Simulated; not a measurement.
# CsGeCl3 (R3m): the host for defect calculations

Aim: the runs on the perfect crystal CsGeCl3 (R3m) that a defect calculation needs first.

Method: plane-wave PAW DFT, PBEsol; relaxation of the defect-free supercell from random displacements, a test of the host's stability; PAW set soft_1.

### Step 1. The structure

The structure is trigonal, space group R3m (No. 160). Conventional cell: a = 7.457 Å, b = 7.457 Å, c = 9.204 Å, α = 90.00°, β = 90.00°, γ = 120.00°. Cs has 12 Cl at 3.73 to 3.77 Å nearest. Nearest to Ge lie 6 Cl at 2.43 to 2.86 Å. Nearest to Cl lie 2 Ge at 2.43 to 2.86 Å and 4 Cs at 3.73 to 3.77 Å. Farther neighbours and most contacts between anions are not listed.

### Step 2. Defect free supercell relaxed from displaced atoms

The input displaces the atoms at random before the relaxation, so that it can leave a symmetric saddle if there is one.

pristine.rattled/input.yaml

```yaml
crystal:
  lattice:
    - [7.4573153335, 4.3054830153, 6.1356728362]
    - [-7.4573153335, 4.3054830153, 6.1356728362]
    - [0.0, -8.6109660305, 6.1356728362]
  atoms:
    - { symbol: Cs, position: [0.497699362, 0.497699362, 0.497699362] }
    - { symbol: Ge, position: [0.253852637, 0.253852637, 0.253852637] }
    - { symbol: Cl, position: [0.2465405624, 0.2465405624, 0.4833668812] }
    - { symbol: Cl, position: [0.2465405624, 0.4833668812, 0.2465405624] }
    - { symbol: Cl, position: [0.4833668812, 0.2465405624, 0.2465405624] }
    - { symbol: Cs, position: [0.497699362, 0.497699362, 0.997699362] }
    - { symbol: Ge, position: [0.253852637, 0.253852637, 0.753852637] }
    - { symbol: Cl, position: [0.2465405624, 0.2465405624, 0.9833668812] }
    - { symbol: Cl, position: [0.2465405624, 0.4833668812, 0.7465405624] }
    - { symbol: Cl, position: [0.4833668812, 0.2465405624, 0.7465405624] }
    - { symbol: Cs, position: [0.497699362, 0.997699362, 0.497699362] }
    - { symbol: Ge, position: [0.253852637, 0.753852637, 0.253852637] }
    - { symbol: Cl, position: [0.2465405624, 0.7465405624, 0.4833668812] }
    - { symbol: Cl, position: [0.2465405624, 0.9833668812, 0.2465405624] }
    - { symbol: Cl, position: [0.4833668812, 0.7465405624, 0.2465405624] }
    - { symbol: Cs, position: [0.497699362, 0.997699362, 0.997699362] }
    - { symbol: Ge, position: [0.253852637, 0.753852637, 0.753852637] }
    - { symbol: Cl, position: [0.2465405624, 0.7465405624, 0.9833668812] }
    - { symbol: Cl, position: [0.2465405624, 0.9833668812, 0.7465405624] }
    - { symbol: Cl, position: [0.4833668812, 0.7465405624, 0.7465405624] }
    - { symbol: Cs, position: [0.997699362, 0.497699362, 0.497699362] }
    - { symbol: Ge, position: [0.753852637, 0.253852637, 0.253852637] }
    - { symbol: Cl, position: [0.7465405624, 0.2465405624, 0.4833668812] }
    - { symbol: Cl, position: [0.7465405624, 0.4833668812, 0.2465405624] }
    - { symbol: Cl, position: [0.9833668812, 0.2465405624, 0.2465405624] }
    - { symbol: Cs, position: [0.997699362, 0.497699362, 0.997699362] }
    - { symbol: Ge, position: [0.753852637, 0.253852637, 0.753852637] }
    - { symbol: Cl, position: [0.7465405624, 0.2465405624, 0.9833668812] }
    - { symbol: Cl, position: [0.7465405624, 0.4833668812, 0.7465405624] }
    - { symbol: Cl, position: [0.9833668812, 0.2465405624, 0.7465405624] }
    - { symbol: Cs, position: [0.997699362, 0.997699362, 0.497699362] }
    - { symbol: Ge, position: [0.753852637, 0.753852637, 0.253852637] }
    - { symbol: Cl, position: [0.7465405624, 0.7465405624, 0.4833668812] }
    - { symbol: Cl, position: [0.7465405624, 0.9833668812, 0.2465405624] }
    - { symbol: Cl, position: [0.9833668812, 0.7465405624, 0.2465405624] }
    - { symbol: Cs, position: [0.997699362, 0.997699362, 0.997699362] }
    - { symbol: Ge, position: [0.753852637, 0.753852637, 0.753852637] }
    - { symbol: Cl, position: [0.7465405624, 0.7465405624, 0.9833668812] }
    - { symbol: Cl, position: [0.7465405624, 0.9833668812, 0.7465405624] }
    - { symbol: Cl, position: [0.9833668812, 0.7465405624, 0.7465405624] }
basis:
  ecutwfc: 420
  xc_grid: 2
hamiltonian:
  xc: pbesol
  pseudopotentials: { kind: paw, paw: { folder: soft_1 }, xc_functional: pbe }
kpoints:
  mp_grid: { grid: [1, 1, 1] }
scf:
  occupations: { method: fermi_dirac, width: 0.01 }
  max_iter: 100
  lower_state_search: "off"
output:
  forces: true
relax:
  f_tol: 0.015
  max_steps: 120
  random_displacement: { amplitude: 0.06, seed: 4735 }
checkpoint:
  write: "../pristine.rattled.run"
  compress: false
  write_wavefunctions: false
  write_every: 100000
```

On the command line:

```bash
> dft run input.yaml --threads 8 --pin off --max-ram 15073MiB --backend cpu --events-out ev --progress --plain --runs-dir out
```

Numbers of over 12 decimals in the logs are rounded to 6 here.

The log of the run:

```text
[... repeated set-up lines and file paths are left out, and long positions are rounded to six places ...]
Engine: dft, aarch64-unknown-linux-gnu
Pseudopotentials: kind: paw
Pseudopotential: Cs, paw, valence charge 9, recommended cutoff 420 eV (normal), soft_1/Cs.paw
Pseudopotential: Ge, paw, valence charge 14, recommended cutoff 420 eV (normal), soft_1/Ge.paw
Pseudopotential: Cl, paw, valence charge 7, recommended cutoff 420 eV (normal), soft_1/Cl.paw
Functional definition: PBEsol
  exchange = pbesol_x
  correlation = pbesol_c
Crystal: 40 atoms, lattice volume = 1182.001 Å³
Basis set: ecut = 420 eV, 23073 PW (Γ), exchange–correlation on 144×144×144 points (8 copies of the dense FFT grid, shifted against one another)
Bands: 216, of which v1, the nominal top of the filled ones, is band 176 counted from 1 (175 counted from 0)
Symmetry: 1 space group operations
k-points: 1
Non-local potential: Cs, projectors of the file, l = 0: 3, l = 1: 2, l = 2: 2, l = 3: 2
Non-local potential: Ge, projectors of the file, l = 0: 2, l = 1: 2, l = 2: 3, l = 3: 1
Non-local potential: Cl, projectors of the file, l = 0: 2, l = 1: 2, l = 2: 1
PAW form: soft (Blöchl's): semilocal exchange-correlation on the pseudo side does not see the compensation charge
PAW frozen core: Cs, regenerated for the run's functional, and the local potential with it (the file was generated under x = pbe(κ = 0.804, μ = 0.219515), c = pbe(β = 0.066725))
PAW frozen core: Ge, regenerated for the run's functional, and the local potential with it (the file was generated under x = pbe(κ = 0.804, μ = 0.219515), c = pbe(β = 0.066725))
PAW frozen core: Cl, regenerated for the run's functional, and the local potential with it (the file was generated under x = pbe(κ = 0.804, μ = 0.219515), c = pbe(β = 0.066725))
PAW one-centre angular grid: Cs, 194 points (default); XC on 64 Gauss nodes
PAW one-centre angular grid: Ge, 590 points (default); XC on 64 Gauss nodes
PAW one-centre angular grid: Cl, 110 points (default); XC on 64 Gauss nodes
Initial density: superposition of atomic densities (chi_scale 0.1, normalization cell, long waves kept (reshape's long-wave potential 0.02 eV rms))
Initial wavefunctions: pseudopotential atomic-orbital guess
Functional: x = pbesol(κ = 0.804, μ = 0.123457), c = pbesol(β = 0.046)
SCF iter   1: F=—  HF=-104233.935693 eV  |F-HF|=—  |Δ(HF+E_count)|=         —  Δρ=3.48e-2  dr2=2.36e1  ethr=3.10e-3  ⟨swp⟩=6.0  Hψ=883  notcnv=0  defer=25
preconditioner: auto → Resta (q_TF=auto, 2.230 Å⁻¹)  ε∞=3.7  [insulator: Δε(μ)=0.920 eV  Ē_g=10.534 eV  σ=0.010 eV  W_gap=1.00  n_scr=250 (ndim 8)  ℏωp=17.3 eV  f_vac=0.005  D(μ)=0.00/eV (n_scr^D=0)  ε∞_Penn≈3.7]
SCF iter   2: F=—  HF=-104226.212888 eV  |F-HF|=—  |Δ(HF+E_count)|=    7.72e0  Δρ=1.37e-2  dr2=5.44e0  ethr=3.10e-3  ⟨swp⟩=3.0  Hψ=424  notcnv=0  defer=31
SCF iter   3: F=—  HF=-104223.863117 eV  |F-HF|=—  |Δ(HF+E_count)|=    2.35e0  Δρ=4.73e-3  dr2=7.71e-1  ethr=1.54e-3  ⟨swp⟩=2.0  Hψ=330  notcnv=0  defer=31
SCF iter   4: F=—  HF=-104223.553743 eV  |F-HF|=—  |Δ(HF+E_count)|=   3.09e-1  Δρ=2.49e-3  dr2=9.41e-2  ethr=2.19e-4  ⟨swp⟩=2.0  Hψ=434  notcnv=0  defer=31
SCF iter   5: F=—  HF=-104223.510261 eV  |F-HF|=—  |Δ(HF+E_count)|=   4.35e-2  Δρ=8.84e-4  dr2=1.02e-2  ethr=2.67e-5  ⟨swp⟩=3.0  Hψ=379  notcnv=0  defer=31
SCF iter   6: F=—  HF=-104223.514812 eV  |F-HF|=—  |Δ(HF+E_count)|=   4.55e-3  Δρ=1.85e-4  dr2=3.56e-4  ethr=2.90e-6  ⟨swp⟩=2.0  Hψ=355  notcnv=0  defer=31
SCF iter   7: F=—  HF=-104223.516186 eV  |F-HF|=—  |Δ(HF+E_count)|=   1.37e-3  Δρ=5.60e-5  dr2=3.81e-5  ethr=1.01e-7  ⟨swp⟩=2.0  Hψ=361  notcnv=0  defer=31
SCF iter   8: F=-104223.516160 eV  HF=-104223.516160 eV  |F-HF|=5.74e-7  |Δ(HF+E_count)|=   2.63e-5  Δρ=1.84e-5  dr2=2.82e-6  ethr=1.60e-9  ⟨swp⟩=5.0  Hψ=812  notcnv=0
SCF 1 converged in 8 iterations: F = -104223.516160 eV  dr2 = 2.82e-6
  greatest PAW one-centre occupation: 0.999 electrons in one spin orbital (limit 2), on the Ge atom at site 26 (counted from 0), in its partial waves of l = 2
relax step   1: F+E_penalty+E_count = -104223.51616022 eV  Δ(F+E_penalty+E_count) = +0.000e0 eV  max|allowed force component| = 8.064e-1 eV/Å  Δτ_max = 0.0000 Å  (8 SCF iters, dr2 threshold 5.63e-6 eV, accepted)
[...]
relax step   2: F+E_penalty+E_count = -104224.22802410 eV  Δ(F+E_penalty+E_count) = -7.119e-1 eV  max|allowed force component| = 4.626e-1 eV/Å  Δτ_max = 0.1355 Å  (6 SCF iters, dr2 threshold 4.06e-5 eV, accepted)
relax step   3: F+E_penalty+E_count = -104224.57015926 eV  Δ(F+E_penalty+E_count) = -3.421e-1 eV  max|allowed force component| = 1.221e-1 eV/Å  Δτ_max = 0.2000 Å  (6 SCF iters, dr2 threshold 1.34e-5 eV, accepted)
relax step   4: F+E_penalty+E_count = -104224.81314597 eV  Δ(F+E_penalty+E_count) = -2.430e-1 eV  max|allowed force component| = 2.733e-1 eV/Å  Δτ_max = 0.2000 Å  (8 SCF iters, dr2 threshold 1.04e-6 eV, accepted)
relax step   5: F+E_penalty+E_count = -104225.00137842 eV  Δ(F+E_penalty+E_count) = -1.882e-1 eV  max|allowed force component| = 4.266e-1 eV/Å  Δτ_max = 0.1967 Å  (7 SCF iters, dr2 threshold 5.21e-6 eV, accepted)
[...]
relax step  59: F+E_penalty+E_count = -104226.12489505 eV  Δ(F+E_penalty+E_count) = -3.498e-4 eV  max|allowed force component| = 1.753e-2 eV/Å  Δτ_max = 0.0162 Å  (5 SCF iters, dr2 threshold 7.77e-7 eV, accepted)
relax step  60: F+E_penalty+E_count = -104226.12497776 eV  Δ(F+E_penalty+E_count) = -8.270e-5 eV  max|allowed force component| = 1.670e-2 eV/Å  Δτ_max = 0.0184 Å  (6 SCF iters, accepted)
[...]
relax step  61: F+E_penalty+E_count = -104226.12548166 eV  Δ(F+E_penalty+E_count) = -5.039e-4 eV  max|allowed force component| = 1.274e-2 eV/Å  Δτ_max = 0.0086 Å  (6 SCF iters, accepted)
SCF converged after 6 iterations
Free energy (F): -104226.125482 eV
Harris-Foulkes:  -104226.125482 eV  (|F-HF|=5.91e-8)
Internal energy: -104226.125482 eV  (E = F + TS)
E sigma→0 (E₀):  -104226.125482 eV
Fermi energy:    5.217106 eV
--- Per-component energies (eV) ---
  E_band       = -2413.954443
  E_kinetic    = 5559.845972
  E_local      = -30413.632002  (includes V_loc(G=0)·N_el)
  E_nonlocal   = 2667.516521
  E_hartree    = 13284.972605
  E_xc         = -4557.063084
  E_vxc        = -4416.567193  (∫ρ·V_xc dr)
  E_paw        = -70943.610523  (= ΣΔE_a)
  E_vpaw       = -2381.070530  (= ΣTr[D̂ρ^β])
  E_aug_tail   = 0.002755  (compensation charges beyond the density's cutoff)
  E_ewald      = -19834.536913
  E_core_change = 10.379187  (= ΣΔE_core)
  E_smearing   = -0.000000  (= −TS)
  E_closure    = -0.000000  (closes the sum)
  Σ components = -104226.125482   (vs F -104226.125482, Δ=0.00e0)
--- Forces (eV/Å), atoms counted from 1 ---
  atom   1  Cs    -0.00119023     0.00107980     0.00127561
  atom   2  Ge     0.00151894    -0.00091124     0.00025816
  atom   3  Cl     0.00001966     0.00145169    -0.00326776
  atom   4  Cl     0.00203084    -0.00007383    -0.00017914
  atom   5  Cl     0.00136923     0.00299062    -0.00151419
  atom   6  Cs     0.00176444    -0.00311677    -0.00372242
  atom   7  Ge     0.00122185    -0.00138074    -0.00222997
  atom   8  Cl     0.00166794     0.00024054     0.00048877
  atom   9  Cl     0.00057328     0.00102184    -0.00013251
  atom  10  Cl     0.00038845     0.00040599     0.00274036
  atom  11  Cs     0.00317938     0.00191163    -0.00220232
  atom  12  Ge     0.00110468     0.00423653     0.00263999
  atom  13  Cl     0.00145580     0.00160199     0.00101371
  atom  14  Cl    -0.00153460    -0.00342251    -0.00197770
  atom  15  Cl    -0.00503902    -0.00209286     0.00104543
  atom  16  Cs    -0.00043179    -0.00467203     0.00165025
  atom  17  Ge     0.00587500    -0.00277231    -0.01273583
  atom  18  Cl     0.00233283     0.00379972     0.01119921
  atom  19  Cl    -0.00767130     0.00297608     0.00438536
  atom  20  Cl    -0.00803335    -0.00436906    -0.00011769
  atom  21  Cs    -0.00004570    -0.00189867    -0.00204064
  atom  22  Ge    -0.00215210     0.00658348     0.00130976
  atom  23  Cl     0.00161957    -0.00243360     0.00006594
  atom  24  Cl     0.00250887    -0.00301478    -0.00271371
[...]
atom  33  Cl     0.00124766     0.00262190    -0.00112981
  atom  34  Cl     0.00478324    -0.00115166    -0.00418622
  atom  35  Cl    -0.00012704     0.00048381    -0.00102935
  atom  36  Cs     0.00099160    -0.00208029    -0.00179810
  atom  37  Ge    -0.00843731    -0.00848400     0.00416732
  atom  38  Cl     0.00647413     0.00449254    -0.00034688
  atom  39  Cl     0.00346563     0.00520817    -0.00260028
  atom  40  Cl     0.00437804     0.00330106     0.00223589
  max |Σ_I F_I| component: 1.79e-5 eV/Å
--- Relaxed structure (61 steps of the walk, 60 accepted, 0 SCFs on fresh bases) ---
  F+E_penalty+E_count = -104226.12548166 eV   max|allowed force component| = 1.274e-2 eV/Å
  atoms:
    - { symbol: Cs, position: [0.494278, 0.526130, 0.560361] }
    - { symbol: Ge, position: [0.259526, 0.267952, 0.247498] }
    - { symbol: Cl, position: [0.170487, 0.259800, 0.444576] }
    - { symbol: Cl, position: [0.215545, 0.481029, 0.210430] }
    - { symbol: Cl, position: [0.470045, 0.301990, 0.332284] }
    - { symbol: Cs, position: [0.540099, 0.487866, 1.062617] }
    - { symbol: Ge, position: [0.271121, 0.247267, 0.729646] }
    - { symbol: Cl, position: [0.205117, 0.215287, 0.938056] }
    - { symbol: Cl, position: [0.205632, 0.456917, 0.710911] }
    - { symbol: Cl, position: [0.475375, 0.312792, 0.801798] }
    - { symbol: Cs, position: [0.548014, 1.032233, 0.521583] }
    - { symbol: Ge, position: [0.266044, 0.770369, 0.266319] }
    - { symbol: Cl, position: [0.217545, 0.744464, 0.481921] }
    - { symbol: Cl, position: [0.330700, 0.981221, 0.304448] }
    - { symbol: Cl, position: [0.464481, 0.685306, 0.303042] }
    - { symbol: Cs, position: [0.487544, 1.087629, 1.038168] }
    - { symbol: Ge, position: [0.362044, 0.748351, 0.808813] }
    - { symbol: Cl, position: [0.177877, 0.723997, 0.917765] }
    - { symbol: Cl, position: [0.331873, 0.959448, 0.758532] }
    - { symbol: Cl, position: [0.473606, 0.783527, 0.993315] }
    - { symbol: Cs, position: [0.991259, 0.526549, 0.475209] }
    - { symbol: Ge, position: [0.766885, 0.261714, 0.229627] }
    - { symbol: Cl, position: [0.809249, 0.252004, 0.443505] }
    - { symbol: Cl, position: [0.822575, 0.476936, 0.217491] }
    - { symbol: Cl, position: [0.973939, 0.199051, 0.181588] }
    - { symbol: Cs, position: [1.006163, 0.459071, 0.957199] }
    - { symbol: Ge, position: [0.749437, 0.241286, 0.723943] }
    - { symbol: Cl, position: [0.757250, 0.251407, 0.944456] }
    - { symbol: Cl, position: [0.780097, 0.460285, 0.707421] }
    - { symbol: Cl, position: [0.965424, 0.191920, 0.711806] }
    - { symbol: Cs, position: [0.998259, 0.988362, 0.452715] }
    - { symbol: Ge, position: [0.730197, 0.766253, 0.231035] }
    - { symbol: Cl, position: [0.733547, 0.746650, 0.452721] }
    - { symbol: Cl, position: [0.715718, 0.988861, 0.244923] }
    - { symbol: Cl, position: [0.953382, 0.767994, 0.220523] }
    - { symbol: Cs, position: [0.980782, 0.972358, 0.957628] }
    - { symbol: Ge, position: [0.718487, 0.752717, 0.760944] }
    - { symbol: Cl, position: [0.789643, 0.686654, 0.955847] }
    - { symbol: Cl, position: [0.693753, 0.966191, 0.817517] }
    - { symbol: Cl, position: [0.925222, 0.778120, 0.695524] }
```

Elapsed: 8.7 min, on 8 threads of Arm Neoverse N1, shared host; peak memory 1.2 GiB; 39 min of CPU time.

The steps of the relaxation (22 of 61):

```csv
step,energy less that of the first step (eV),largest force component (eV/Å)
1,0.0000,0.8064
4,-1.2970,0.2733
7,-1.8675,0.2427
10,-2.3293,0.1493
12,-2.4657,0.1484
15,-2.5088,0.0835
18,-2.5324,0.0589
21,-2.5443,0.0397
24,-2.5525,0.0210
27,-2.5587,0.0542
30,-2.5657,0.0345
32,-2.5676,0.0283
35,-2.5691,0.0194
38,-2.5701,0.0205
41,-2.5714,0.0188
44,-2.5777,0.1009
47,-2.5881,0.0882
50,-2.5793,0.1345
52,-2.6029,0.0293
55,-2.6056,0.0358
58,-2.6084,0.0388
61,-2.6093,0.0127
```

Relaxation step 50 was tried and not accepted.

The atoms that moved most (Å, from the sites as typed, ahead of the random displacement, the mean shift of all atoms taken out):

```csv
atom,dx,dy,dz,length
Cl20,-0.352,-2.009,1.685,2.645
Ge17,0.844,-0.032,0.971,1.287
Cl5,-0.517,-0.558,0.788,1.095
Cl14,0.640,-0.146,0.862,1.083
Cs16,-0.750,-0.006,0.741,1.055
Cl18,-0.348,0.171,-0.959,1.034
Cl39,-0.269,-0.913,0.010,0.952
Cl19,0.811,0.160,0.454,0.943
```

Final coordinates:

```xyz
40
Lattice="7.4573 4.3055 6.1357 -7.4573 4.3055 6.1357 0.0000 -8.6110 6.1357" Properties=species:S:1:pos:R:3 pbc="T T T"
Cs   -0.2375   -0.4319    9.6991
Ge   -0.0628    0.1399    4.7550
Cl   -0.6660   -1.9756    5.3679
Cl   -1.9798    1.1871    5.5651
Cl    1.2532    0.4627    6.7757
Cs    0.3895   -4.7243   12.8271
Ge    0.1779   -4.0510    7.6575
Cl   -0.0758   -6.2675    8.3351
Cl   -1.8739   -3.2690    8.4271
Cl    1.2124   -3.5108    9.7555
Cs   -3.6110    2.3124   12.8961
Ge   -3.7609    2.1690    7.9931
Cl   -3.9294   -0.0079    8.8595
Cl   -4.8511    3.0269    9.9175
Cl   -1.6468    2.3409    8.9141
Cs   -4.4750   -2.1578   16.0346
Ge   -2.8808   -2.1839   11.7756
Cl   -4.0726   -4.0198   11.1647
Cl   -4.6800   -0.9719   12.5772
Cl   -2.3112   -3.1408   13.8080
Cs    3.4655    2.4429   12.2285
Ge    3.7672    2.4513    7.7201
Cl    4.1556    0.7502    9.2327
Cl    2.5775    3.7222    9.3078
Cl    5.7786    3.4866    8.3112
Cs    4.0798   -1.9339   14.8633
Ge    3.7894   -1.9683   10.5206
Cl    3.7722   -3.7899   11.9837
Cl    2.3849   -0.7511   11.9511
Cl    5.7683   -1.1464   11.4685
Cs    0.0738    4.6551   14.9670
Ge   -0.2689    4.4535   10.5993
Cl   -0.0977    2.4746   11.8598
Cl   -2.0369    5.2300   11.9615
Cl    1.3825    5.5124   11.9149
Cs    0.0628    0.1631   17.8595
Ge   -0.2553   -0.2182   13.6957
Cl    0.7680   -1.8746   14.9228
Cl   -2.0317    0.1072   15.2009
Cl    1.0970    1.3446   14.7187
```

The relaxation ends 65 meV an atom lower than the displaced start, with a largest force component of 0.013 eV/Å.

### Step 3. Summary of results

```json
{
 "symmetric supercell less the displaced and relaxed one": "1.692 eV"
}
```

In words: The energy fell by 2.609 eV from the randomly displaced start; against the sites as typed, Cl20 ends farthest off, by 2.65 Å, once the mean shift is taken out. The displaced cell ends lower than the symmetric single point and loses symmetry (within 0.06 Å), from a true instability or from the coarse k-points. At these k-points the unrelaxed cell is no safe reference for defect energies. All at zero temperature.

[Logs are printed without paths, hosts, clocks, repeated set-up lines and the standing remarks that a program may print on its own settings, such as how far it seeks lower states.]

[Hosts, paths, dates, database ids (printed as entryN), source tags and the programs' standing remarks are cut or masked in the printed files.]

[Runs of the host that timed out are not shown.]

[For some hosts the program warned that the k-mesh of the response run may be too coarse for force constants and the static dielectric constant; such warnings are not always shown.]
